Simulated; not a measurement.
**CdSe (F-43m): the host for defect calculations**

Before any defect goes in: CdSe (F-43m) at rest, and how it screens a charge.

Calculated with an electronic-structure code; plane-wave PAW DFT, r2SCAN; relaxation of the host's cell and atoms; PAW set soft_1, in the first sound run; inputs show where later runs differ.

Most raw output is cut from this account.

**1. The starting structure**

The structure is cubic, space group F-43m (No. 216). The conventional cell has a = 6.080 Å, b = 6.080 Å, c = 6.080 Å, α = 90.00°, β = 90.00°, γ = 90.00°. Cd has 4 Se at 2.63 Å nearest. Nearest to Se lie 4 Cd at 2.63 Å. Farther neighbours and most contacts between anions are not listed.

**2. Host cell relaxation**

Cell and atoms are relaxed together, until forces and stress fall under their thresholds.

cell/input.yaml

```yaml
crystal:
  lattice:
    - [0.0, 3.04, 3.04]
    - [3.04, 0.0, 3.04]
    - [3.04, 3.04, 0.0]
  atoms:
    - { symbol: Cd, position: [0.0, 0.0, 0.0] }
    - { symbol: Se, position: [0.25, 0.25, 0.25] }
basis:
  ecutwfc: 500
  xc_grid: 2
hamiltonian:
  xc: r2scan
  pseudopotentials: { kind: paw, paw: { folder: soft_1 } }
kpoints:
  mp_grid: { grid: [8, 8, 8] }
scf:
  occupations: { method: fixed }
  max_iter: 100
relax:
  f_tol: 0.005
  max_steps: 60
  cell: {}
output:
  forces: true
  stress: true
checkpoint:
  write: "../cell.run"
  compress: false
  write_wavefunctions: false
  write_every: 100000
```

Run with:

```sh
> dft run input.yaml --threads 32 --pin off --max-ram 56524MiB --backend cuda --events-out ev --progress --plain --runs-dir out --max-vram 78GiB
```

Run time: 2.7 s. Hardware: 1 × NVIDIA GB200 with 32 threads of Arm Neoverse V2, shared host; peak memory 1 GiB.

The steps of the relaxation:

```tsv
step	energy less that of the first step (eV)	largest force component (eV/Å)	pressure (GPa)	volume (Å³)
1	0.0000	0.0000	1.44	56.19
2	-0.0052	0.0000	-0.43	58.18
3	-0.0061	0.0000	-0.02	57.71
4*	-0.0066	0.0000	-0.02	57.71
```

Relaxation steps marked * repeat the geometry before them on a plane-wave basis chosen anew for their cell, so energy and pressure can jump there.

```tsv
conventional cell, symmetrised	before	after	change
a (Å)	6.080	6.134	+0.9 %
b (Å)	6.080	6.134	+0.9 %
c (Å)	6.080	6.134	+0.9 %
volume (Å³/atom)	28.09	28.85	+2.7 %
```

The relaxed structure:

```xyz
2
Lattice="0.0000 3.0671 3.0671 3.0671 0.0000 3.0671 3.0671 3.0671 0.0000" Properties=species:S:1:pos:R:3 pbc="T T T"
Cd    0.0000    0.0000    0.0000
Se    1.5336    1.5336    1.5336
```

This step gave:

| Property | Result |
| --- | --- |
| pressure | -0.01839 GPa |

The relaxation ends with a pressure of -0.02 GPa.

**3. Dielectric tensors of the host**

The response to a uniform electric field gives the electronic dielectric tensor.

This step: plane-wave PAW DFPT, PBEsol; dielectric tensors, Born charges and zone-centre modes of the host; PAW set soft_1.

eps/input.yaml

```yaml
crystal:
  lattice:
    - [0.0, 3.0671368545, 3.0671368545]
    - [3.0671368545, 0.0, 3.0671368545]
    - [3.0671368545, 3.0671368545, 0.0]
  atoms:
    - { symbol: Cd, position: [0.0, 0.0, 0.0] }
    - { symbol: Se, position: [0.25, 0.25, 0.25] }
basis:
  ecutwfc: 420
hamiltonian:
  xc: pbesol
  pseudopotentials: { kind: paw, paw: { folder: soft_1 }, xc_functional: pbe }
kpoints:
  mp_grid: { grid: [7, 7, 7] }
scf:
  occupations: { method: fixed }
  max_iter: 100
phonons:
  method: dfpt
  dielectric: true
  rigid_motions: translations
```

Run time: 7.4 s. Hardware: 1 × NVIDIA GB200 with 32 threads; peak memory 1.7 GiB.

Electronic dielectric tensor:

```
8.43 0.00 0.00
0.00 8.43 0.00
0.00 0.00 8.43
```

Static dielectric tensor:

```
12.20  0.00  0.00
 0.00 12.20  0.00
 0.00  0.00 12.20
```

The electronic dielectric tensor is isotropic, 8.43. The static dielectric tensor is isotropic, 12.20.

**4. Primitive cell on a dense mesh**

A dense mesh gives the host's converged energy, against which the supercell's sampling is tested.

This step: plane-wave PAW DFT, r2SCAN; single point of the host's primitive cell on a dense mesh; PAW set soft_1.

dense/input.yaml

```yaml
crystal:
  lattice:
    - [0.0, 3.0671368545, 3.0671368545]
    - [3.0671368545, 0.0, 3.0671368545]
    - [3.0671368545, 3.0671368545, 0.0]
  atoms:
    - { symbol: Cd, position: [0.0, 0.0, 0.0] }
    - { symbol: Se, position: [0.25, 0.25, 0.25] }
basis:
  ecutwfc: 500
  xc_grid: 2
hamiltonian:
  xc: r2scan
  pseudopotentials: { kind: paw, paw: { folder: soft_1 } }
kpoints:
  mp_grid: { grid: [8, 8, 8] }
scf:
  occupations: { method: fermi_dirac, width: 0.01 }
  max_iter: 80
```

Run time: 1 s. Hardware: 1 × NVIDIA GB200 with 32 threads; peak memory 1 GiB.

**5. Self-consistent run**

This step: plane-wave PAW DFT, r2SCAN; single point of the defect-free supercell, a test of its k-points; PAW set soft_1.

System of this step: CdSe (F-43m). The cell holds 54 atoms: 27 Cd and 27 Se. Its edges and angles: a = 13.013 Å, b = 13.013 Å, c = 13.013 Å, α = 60.0°, β = 60.0°, γ = 60.0°.

pristine.sampling/input.yaml

```yaml
crystal:
  lattice:
    - [0.0, 9.2014105635, 9.2014105635]
    - [9.2014105635, 0.0, 9.2014105635]
    - [9.2014105635, 9.2014105635, 0.0]
  atoms:
    - { symbol: Cd, position: [0.0, 0.0, 0.0] }
    - { symbol: Se, position: [0.0833333333, 0.0833333333, 0.0833333333] }
    - { symbol: Cd, position: [0.0, 0.0, 0.3333333333] }
    - { symbol: Se, position: [0.0833333333, 0.0833333333, 0.4166666667] }
    - { symbol: Cd, position: [0.0, 0.0, 0.6666666667] }
    - { symbol: Se, position: [0.0833333333, 0.0833333333, 0.75] }
    - { symbol: Cd, position: [0.0, 0.3333333333, 0.0] }
    - { symbol: Se, position: [0.0833333333, 0.4166666667, 0.0833333333] }
[... 42 atom lines left out ...]
    - { symbol: Cd, position: [0.6666666667, 0.6666666667, 0.3333333333] }
    - { symbol: Se, position: [0.75, 0.75, 0.4166666667] }
    - { symbol: Cd, position: [0.6666666667, 0.6666666667, 0.6666666667] }
    - { symbol: Se, position: [0.75, 0.75, 0.75] }
basis:
  ecutwfc: 500
  xc_grid: 2
hamiltonian:
  xc: r2scan
  pseudopotentials: { kind: paw, paw: { folder: soft_1 } }
kpoints:
  mp_grid: { grid: [1, 1, 1], shift: [0.25, 0.25, 0.25] }
scf:
  occupations: { method: fermi_dirac, width: 0.01 }
  max_iter: 80
```

Elapsed: 2.3 s, on 1 × NVIDIA GB200 with 32 threads; peak memory 1.5 GiB.

This step gave:

| Quantity | Value |
| --- | --- |
| energy over dense mesh | 0.04061 eV/atom |

**6. Results**

* primitive cell vectors, lengths: 4.338, 4.338, 4.338 Å
* electronic dielectric constant: 8.43
* static dielectric constant: 12.20
* gap on the k-mesh of the response run (PBEsol): 0.43 eV
* energy an atom at one point at (¼, ¼, ¼) less that on the dense mesh: 0.041 eV

In words: Step 2: The cell grew by 2.7 % in volume. The k-mesh can miss the band edges, so this gap is an upper bound at this level. All at zero temperature.

[Logs are printed without paths, hosts, clocks, repeated set-up lines and the standing remarks that a program may print on its own settings, such as how far it seeks lower states.]

[Hosts, paths, dates, database ids (printed as entryN), source tags and the programs' standing remarks are cut or masked in the printed files.]

[Runs of the host that timed out are not shown.]

[For some hosts the program warned that the k-mesh of the response run may be too coarse for force constants and the static dielectric constant; such warnings are not always shown.]

[The program warned that the k-mesh of a response run behind this text may be too coarse: force constants, and the static dielectric constant and all else formed from them, are not shown converged.]
